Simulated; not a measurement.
# SrI2 (Pnma) as a reference phase

A reference phase for chemical potentials: SrI2 (Pnma).

Method: plane-wave PAW DFT, r2SCAN; relaxation of a reference phase for chemical potentials; PAW set soft_1.

**1. The starting structure**

It takes space group Pnma (No. 62, orthorhombic). The conventional cell has a = 12.536 Å, b = 5.015 Å, c = 8.501 Å, α = 90.00°, β = 90.00°, γ = 90.00°. Sr has 7 I at 3.33 to 3.49 Å nearest. I has 4 Sr at 3.40 to 3.49 Å nearest. Nearest to I lie 3 Sr at 3.33 to 3.36 Å. Farther neighbours and most contacts between anions are not listed.

**2. Reference phase**

Lattice and positions are set free, within the symmetry that the program keeps.

File r2scan/input.yaml:

```yaml
crystal:
  lattice:
    - [12.536233, 0.0, 0.0]
    - [0.0, 5.015496, 0.0]
    - [0.0, 0.0, 8.500977]
  atoms:
    - { symbol: Sr, position: [0.170175, 0.25, 0.131904] }
    - { symbol: Sr, position: [0.329825, 0.75, 0.631904] }
    - { symbol: Sr, position: [0.670175, 0.25, 0.368096] }
    - { symbol: Sr, position: [0.829825, 0.75, 0.868096] }
    - { symbol: I, position: [0.391847, 0.25, 0.376976] }
    - { symbol: I, position: [0.377536, 0.25, 0.880563] }
    - { symbol: I, position: [0.122464, 0.75, 0.380563] }
    - { symbol: I, position: [0.877536, 0.25, 0.619437] }
    - { symbol: I, position: [0.891847, 0.25, 0.123024] }
    - { symbol: I, position: [0.108153, 0.75, 0.876976] }
    - { symbol: I, position: [0.622464, 0.75, 0.119437] }
    - { symbol: I, position: [0.608153, 0.75, 0.623024] }
basis:
  ecutwfc: 500
  xc_grid: 2
hamiltonian:
  xc: r2scan
  pseudopotentials: { kind: paw, paw: { folder: soft_1 } }
kpoints:
  mp_grid: { grid: [3, 6, 3] }
scf:
  occupations: { method: fermi_dirac, width: 0.01 }
  max_iter: 150
output:
  forces: true
  stress: true
relax:
  f_tol: 0.01
  max_steps: 60
  cell: {}
checkpoint:
  write: "../r2scan.run"
  compress: false
  write_wavefunctions: false
  write_every: 100000
```

Launch:

```bash
$ dft run input.yaml --threads 4 --pin off --max-ram 6594MiB --backend cpu --events-out ev --progress --plain --runs-dir out
```

Numbers of over 12 decimals in the logs are rounded to 6 here.

What it wrote:

```text
[... repeated set-up lines and file paths are left out, and long positions are rounded to six places ...]
Engine: dft, aarch64-unknown-linux-gnu
Pseudopotentials: kind: paw
Pseudopotential: Sr, paw, valence charge 10, recommended cutoff 500 eV (meta_gga), soft_1/Sr.paw
Pseudopotential: I, paw, valence charge 17, recommended cutoff 500 eV (meta_gga), soft_1/I.paw
Functional definition: r2SCAN
  parameter k0 = 0.174
  parameter k1 = 0.065
  parameter a1 = 4.9479
  exchange = r2scan_x(k0 = k0, k1 = k1, a1 = a1)
  correlation = r2scan_c
Crystal: 12 atoms, lattice volume = 534.503 Å³
Basis set: ecut = 500 eV, 13541 PW (Γ), exchange–correlation on 192×80×128 points (8 copies of the dense FFT grid, shifted against one another)
Bands: 106, of which v1, the nominal top of the filled ones, is band 88 counted from 1 (87 counted from 0)
Symmetry: 8 space group operations
Space group: Pnma (ITA 62), of the structure as read, at distance tolerance 8.1e-5 Å
k-points: 16 of 54
Non-local potential: Sr, projectors of the file, l = 0: 3, l = 1: 2, l = 2: 2
Non-local potential: I, projectors of the file, l = 0: 2, l = 1: 2, l = 2: 2, l = 3: 1
PAW form: soft (Blöchl's): semilocal exchange-correlation on the pseudo side does not see the compensation charge
PAW frozen core: Sr, regenerated for the run's functional (the file was generated under x = pbe(κ = 0.804, μ = 0.219515), c = pbe(β = 0.066725))
PAW frozen core: I, regenerated for the run's functional (the file was generated under x = pbe(κ = 0.804, μ = 0.219515), c = pbe(β = 0.066725))
PAW one-centre angular grid: Sr, 302 points (default); XC on 160 Gauss nodes
PAW one-centre angular grid: I, 590 points (default); XC on 160 Gauss nodes
Initial density: superposition of atomic densities (chi_scale 0.1, normalization cell, long waves kept (reshape's long-wave potential 0.03 eV rms))
Initial wavefunctions: pseudopotential atomic-orbital guess
Functional: x = r2scan, c = r2scan; τ floored in thin density (d = 2e-4 eV/Å³)
SCF iter   1: F=—  HF=-74474.662009 eV  |F-HF|=—  |Δ(HF+E_count)|=         —  Δρ=3.60e-2  dr2=1.86e1  dr2_τ=4.78e-1  ethr=3.10e-3  ⟨swp⟩=11.6  Hψ=9608  notcnv=0  defer=31
preconditioner: auto → Resta (q_TF=auto, 2.267 Å⁻¹)  ε∞=3.7  [insulator: Δε(μ)=2.732 eV  Ē_g=7.781 eV  σ=0.010 eV  W_gap=1.00  n_scr=104 (ndim 8)  ℏωp=12.8 eV  f_vac=0.073  D(μ)=0.00/eV (n_scr^D=0)  ε∞_Penn≈3.7]
SCF iter   2: F=—  HF=-74469.655021 eV  |F-HF|=—  |Δ(HF+E_count)|=    5.01e0  Δρ=1.47e-2  dr2=2.96e0  dr2_τ=7.03e-2  ethr=3.10e-3  ⟨swp⟩=5.1  Hψ=3128  notcnv=0  defer=211
SCF iter   3: F=—  HF=-74468.909276 eV  |F-HF|=—  |Δ(HF+E_count)|=   7.46e-1  Δρ=4.37e-3  dr2=1.89e-1  dr2_τ=2.54e-3  ethr=1.68e-3  ⟨swp⟩=5.3  Hψ=2561  notcnv=0  defer=147
automatic band count: iteration 3 solves 102 bands in place of 106: the levels show a gap, and the empty bands left out lie too high to hold charge; the band table lists the bands solved (type scf.n_extra_bands for more)
SCF iter   4: F=—  HF=-74468.931248 eV  |F-HF|=—  |Δ(HF+E_count)|=   2.20e-2  Δρ=1.79e-3  dr2=3.14e-2  dr2_τ=7.55e-4  ethr=1.08e-4  ⟨swp⟩=5.2  Hψ=2943  notcnv=0  defer=143
SCF iter   5: F=—  HF=-74468.927358 eV  |F-HF|=—  |Δ(HF+E_count)|=   3.89e-3  Δρ=3.86e-4  dr2=1.66e-3  dr2_τ=4.98e-5  ethr=1.79e-5  ⟨swp⟩=3.9  Hψ=3184  notcnv=0  defer=143
SCF iter   6: F=—  HF=-74468.928482 eV  |F-HF|=—  |Δ(HF+E_count)|=   1.12e-3  Δρ=1.44e-4  dr2=2.23e-4  dr2_τ=5.55e-6  ethr=9.44e-7  ⟨swp⟩=4.2  Hψ=3324  notcnv=0  defer=143
SCF iter   7: F=—  HF=-74468.928744 eV  |F-HF|=—  |Δ(HF+E_count)|=   2.62e-4  Δρ=3.19e-5  dr2=1.20e-5  dr2_τ=2.29e-7  ethr=1.27e-7  ⟨swp⟩=2.0  Hψ=2006  notcnv=0  defer=143
SCF iter   8: F=—  HF=-74468.928970 eV  |F-HF|=—  |Δ(HF+E_count)|=   2.25e-4  Δρ=1.31e-5  dr2=1.19e-6  dr2_τ=2.38e-8  ethr=6.83e-9  ⟨swp⟩=2.0  Hψ=2662  notcnv=0  defer=143
SCF iter   9: F=—  HF=-74468.928971 eV  |F-HF|=—  |Δ(HF+E_count)|=   9.04e-7  Δρ=3.85e-6  dr2=1.13e-7  dr2_τ=2.99e-9  ethr=6.74e-10  ⟨swp⟩=2.0  Hψ=2897  notcnv=0  defer=143
SCF iter  10: F=-74468.928971 eV  HF=-74468.928971 eV  |F-HF|=3.93e-10  |Δ(HF+E_count)|=   2.54e-8  Δρ=1.54e-6  dr2=1.01e-8  dr2_τ=2.95e-10  ethr=5.68e-11  ⟨swp⟩=5.2  Hψ=6411  notcnv=0
SCF 1 converged in 10 iterations: F = -74468.928971 eV  dr2 = 1.01e-8
  greatest PAW one-centre occupation: 0.999 electrons in one spin orbital (limit 2), on the I atom at site 7 (counted from 0), in its partial waves of l = 2
relax step   1: F+E_penalty+E_count = -74468.92897060 eV  Δ(F+E_penalty+E_count) = +0.000e0 eV  max|allowed force component| = 4.432e-2 eV/Å  Δτ_max = 0.0000 Å  P = -0.317 GPa  Ω = 534.503 Å³  (10 SCF iters, dr2 threshold 1.00e-7 eV, accepted)
[... the SCF cycles and remarks between the steps are left out from here to the last step ...]
relax step   2: F+E_penalty+E_count = -74468.93836961 eV  Δ(F+E_penalty+E_count) = -9.399e-3 eV  max|allowed force component| = 1.314e-2 eV/Å  Δτ_max = 0.0197 Å  P = -0.071 GPa  Ω = 528.638 Å³  energy of the carried Pulay correction = +4.221e-4 eV  (6 SCF iters, dr2 threshold 3.19e-7 eV, accepted)
relax step   3: F+E_penalty+E_count = -74468.93939474 eV  Δ(F+E_penalty+E_count) = -1.025e-3 eV  max|allowed force component| = 4.547e-3 eV/Å  Δτ_max = 0.0081 Å  P = +0.007 GPa  Ω = 526.606 Å³  energy of the carried Pulay correction = +5.695e-4 eV  (6 SCF iters, dr2 threshold 2.40e-8 eV, accepted)
Initial wavefunctions: pseudopotential atomic-orbital guess (no wavefunctions were taken with the density)
iter 1 solved again at ethr=3.69e-7 eV; its pass at ethr=3.10e-3 eV (dr2=6.49e-4 eV) is discarded
SCF iter   1: F=—  HF=-74468.938635 eV  |F-HF|=—  |Δ(HF+E_count)|=         —  Δρ=9.89e-6  dr2=7.30e-8  dr2_τ=2.31e-7  ethr=3.69e-7  ⟨swp⟩=7.2  Hψ=16517  notcnv=0  defer=1
eigensolver tolerance schedule: the retry pair's looser diagonalisation over-reported the residual by 8890.39 of it (diagonalisation noise at an unbounded share of the residual, at the tolerance the schedule requests for it); [...]
SCF iter   2: F=—  HF=-74468.938844 eV  |F-HF|=—  |Δ(HF+E_count)|=   2.09e-4  Δρ=5.04e-6  dr2=1.79e-8  dr2_τ=1.05e-8  ethr=4.15e-11  ⟨swp⟩=4.6  Hψ=5167  notcnv=0
SCF iter   3: F=—  HF=-74468.938845 eV  |F-HF|=—  |Δ(HF+E_count)|=   1.41e-7  Δρ=9.84e-7  dr2=1.73e-9  dr2_τ=4.28e-10  ethr=1.02e-11  ⟨swp⟩=3.1  Hψ=3851  notcnv=0
SCF iter   4: F=—  HF=-74468.938845 eV  |F-HF|=—  |Δ(HF+E_count)|=   4.99e-9  Δρ=1.97e-7  dr2=2.15e-10  dr2_τ=2.52e-11  ethr=1.00e-12  ⟨swp⟩=3.0  Hψ=3474  notcnv=0
SCF iter   5: F=-74468.938845 eV  HF=-74468.938845 eV  |F-HF|=2.91e-11  |Δ(HF+E_count)|=  2.62e-10  Δρ=5.06e-8  dr2=2.00e-11  dr2_τ=5.49e-13  ethr=1.00e-12  ⟨swp⟩=5.0  Hψ=5632  notcnv=0
SCF 4 converged in 5 iterations: F = -74468.938845 eV  dr2 = 2.00e-11
relax step   4: F+E_penalty+E_count = -74468.93884459 eV  Δ(F+E_penalty+E_count) = +5.501e-4 eV  max|allowed force component| = 4.513e-3 eV/Å  Δτ_max = 0.0000 Å  P = +0.007 GPa  Ω = 526.606 Å³  stress off target by 1.04e-2 GPa  SCF on the basis re-selected at this cell (its energy is not comparable with the rows above)  (5 SCF iters)
basis re-selected at this cell: Δ(F+E_penalty+E_count) = +5.501e-4 eV, ΔP = -0.000 GPa vs the last step (what re-selecting the basis moved, of the pressure what is left beyond the Pulay correction that the steps carried, after the strain that the cell walked [...]
SCF converged after 5 iterations
Free energy (F): -74468.938845 eV
Harris-Foulkes:  -74468.938845 eV  (|F-HF|=2.91e-11)
Internal energy: -74468.938845 eV  (E = F + TS)
E sigma→0 (E₀):  -74468.938845 eV
Fermi energy:    6.098854 eV
--- Per-component energies (eV) ---
  E_band       = -3763.130553
  E_kinetic    = 2201.381070
  E_local      = -21639.719650  (includes V_loc(G=0)·N_el)
  E_nonlocal   = 1857.784463
  E_hartree    = 9141.041443
  E_xc         = -1470.160359
  E_vxc        = -1632.105903  (∫ρ·V_xc dr)
  E_paw        = -49302.146337  (= ΣΔE_a)
  E_vpaw       = -2922.845497  (= ΣTr[D̂ρ^β])
  E_aug_tail   = -0.005636  (compensation charges beyond the density's cutoff)
  E_vtau       = 90.297466  (kinetic-family band-sum trace: ∫τ·v_τ [+ j·A + Jᵃ·Aᵃ] dr)
  E_ewald      = -15257.114419
  E_core_change = 0.000579  (= ΣΔE_core)
  E_smearing   = -0.000000  (= −TS)
  E_closure    = -0.000000  (closes the sum)
  Σ components = -74468.938845   (vs F -74468.938845, Δ=0.00e0)
--- Forces (eV/Å), atoms counted from 1 ---
  atom   1  Sr    -0.00451340    -0.00000000    -0.00218151
  atom   2  Sr     0.00451340     0.00000000    -0.00218151
  atom   3  Sr    -0.00451340    -0.00000000     0.00218151
  atom   4  Sr     0.00451340     0.00000000     0.00218151
  atom   5  I      0.00193332    -0.00000000     0.00047762
  atom   6  I     -0.00051885     0.00000000     0.00086349
  atom   7  I      0.00051885     0.00000000     0.00086349
  atom   8  I     -0.00051885    -0.00000000    -0.00086349
  atom   9  I      0.00193332     0.00000000    -0.00047762
  atom  10  I     -0.00193332    -0.00000000     0.00047762
  atom  11  I      0.00051885    -0.00000000    -0.00086349
  atom  12  I     -0.00193332     0.00000000    -0.00047762
  max |Σ_I F_I| component: 1.30e-18 eV/Å
--- Stress (GPa, compression-positive) ---
        0.010355      -0.000000       0.000000
       -0.000000       0.001817      -0.000000
        0.000000      -0.000000       0.008645
  P = ⅓ Tr σ = 0.0069 GPa (0.069 kbar)
--- Relaxed structure (3 steps of the walk, 3 accepted, 1 SCFs on fresh bases) ---
  F+E_penalty+E_count = -74468.93884459 eV   max|allowed force component| = 4.513e-3 eV/Å   (the final SCF, on the basis selected at the relaxed cell)
  cell:  # Å, volume = 526.6058 Å³
    - [12.467645, 0, 0]
    - [0, 4.979196, 0]
    - [0, 0, 8.482853]
  atoms:
    - { symbol: Sr, position: [0.170013, 0.25, 0.129500] }
    - { symbol: Sr, position: [0.329987, 0.750000, 0.629500] }
    - { symbol: Sr, position: [0.670013, 0.25, 0.370500] }
    - { symbol: Sr, position: [0.829987, 0.750000, 0.870500] }
    - { symbol: I, position: [0.392764, 0.25, 0.374131] }
    - { symbol: I, position: [0.376873, 0.25, 0.878694] }
    - { symbol: I, position: [0.123127, 0.750000, 0.378694] }
    - { symbol: I, position: [0.876873, 0.25, 0.621306] }
    - { symbol: I, position: [0.892764, 0.25, 0.125869] }
    - { symbol: I, position: [0.107236, 0.750000, 0.874131] }
    - { symbol: I, position: [0.623127, 0.750000, 0.121306] }
    - { symbol: I, position: [0.607236, 0.750000, 0.625869] }
```

Run time: 1.8 min. Hardware: 4 threads of Arm Neoverse V1, shared host; peak memory 2.2 GiB.

Relaxation path:

```csv
step,energy less that of the first step (eV),largest force component (eV/Å),pressure (GPa),volume (Å³)
1,0.0000,0.0443,-0.32,534.50
2,-0.0094,0.0131,-0.07,528.64
3,-0.0104,0.0045,0.01,526.61
4*,-0.0099,0.0045,0.01,526.61
```

Relaxation steps marked * repeat the geometry before them on a plane-wave basis chosen anew for their cell, so energy and pressure can jump there.

Forces are held to the 8 operations that the run works with; a distortion that breaks them can't arise in this run.

```csv
"conventional cell, symmetrised",before,after,change
a (Å),12.536,12.468,-0.5 %
b (Å),5.015,4.979,-0.7 %
c (Å),8.501,8.483,-0.2 %
volume (Å³/atom),44.54,43.88,-1.5 %
```

The atoms that moved most (Å, as changes of fractional coordinates times the final cell):

```csv
atom,dx,dy,dz,length
I10,-0.011,0.000,-0.024,0.027
I12,-0.011,0.000,0.024,0.027
I9,0.011,0.000,0.024,0.027
I5,0.011,0.000,-0.024,0.027
Sr1,-0.002,0.000,-0.020,0.020
Sr3,-0.002,0.000,0.020,0.020
Sr2,0.002,0.000,-0.020,0.020
Sr4,0.002,0.000,0.020,0.020
```

The relaxed structure:

```xyz
12
Lattice="12.4676 0.0000 0.0000 0.0000 4.9792 0.0000 0.0000 0.0000 8.4829" Properties=species:S:1:pos:R:3 pbc="T T T"
Sr    2.1197    1.2448    1.0985
Sr    4.1142    3.7344    5.3400
Sr    8.3535    1.2448    3.1429
Sr   10.3480    3.7344    7.3843
I     4.8968    1.2448    3.1737
I     4.6987    1.2448    7.4538
I     1.5351    3.7344    3.2124
I    10.9325    1.2448    5.2705
I    11.1307    1.2448    1.0677
I     1.3370    3.7344    7.4151
I     7.7689    3.7344    1.0290
I     7.5708    3.7344    5.3092
```

Numbers from this step:

| Quantity | Value |
| --- | --- |
| energy per atom on the program's zero | -6205.7449 eV |

The relaxation ends with a largest force component of 0.0045 eV/Å and a pressure of 0.01 GPa.

**3. What came out**

```json
{
 "formation energy from Sr (fcc) and I (solid I2 (Cmce))": "-1.957 eV/atom",
 "volume per atom, start and end": "44.54 and 43.88 Å³",
 "cell vectors at the end, lengths": "12.468, 4.979, 8.483 Å"
}
```

In words: The cell shrank by 1.5 % in volume. From the first step to the last the energy fell by 0.010 eV, across changes of basis, and the largest move was 0.027 Å (I10 and 3 other atoms alike). The energy per atom is on the program's own zero and has a meaning only in differences between runs alike.

[Logs are printed without paths, hosts, clocks, repeated set-up lines and the standing remarks that a program may print on its own settings, such as how far it seeks lower states.]

[Elemental Th, Pa, Ac and Ra were run at their measured lattice, without relaxation.]

[Hosts, paths, dates, database ids (printed as entryN), source tags and the programs' standing remarks are cut or masked in the printed files.]
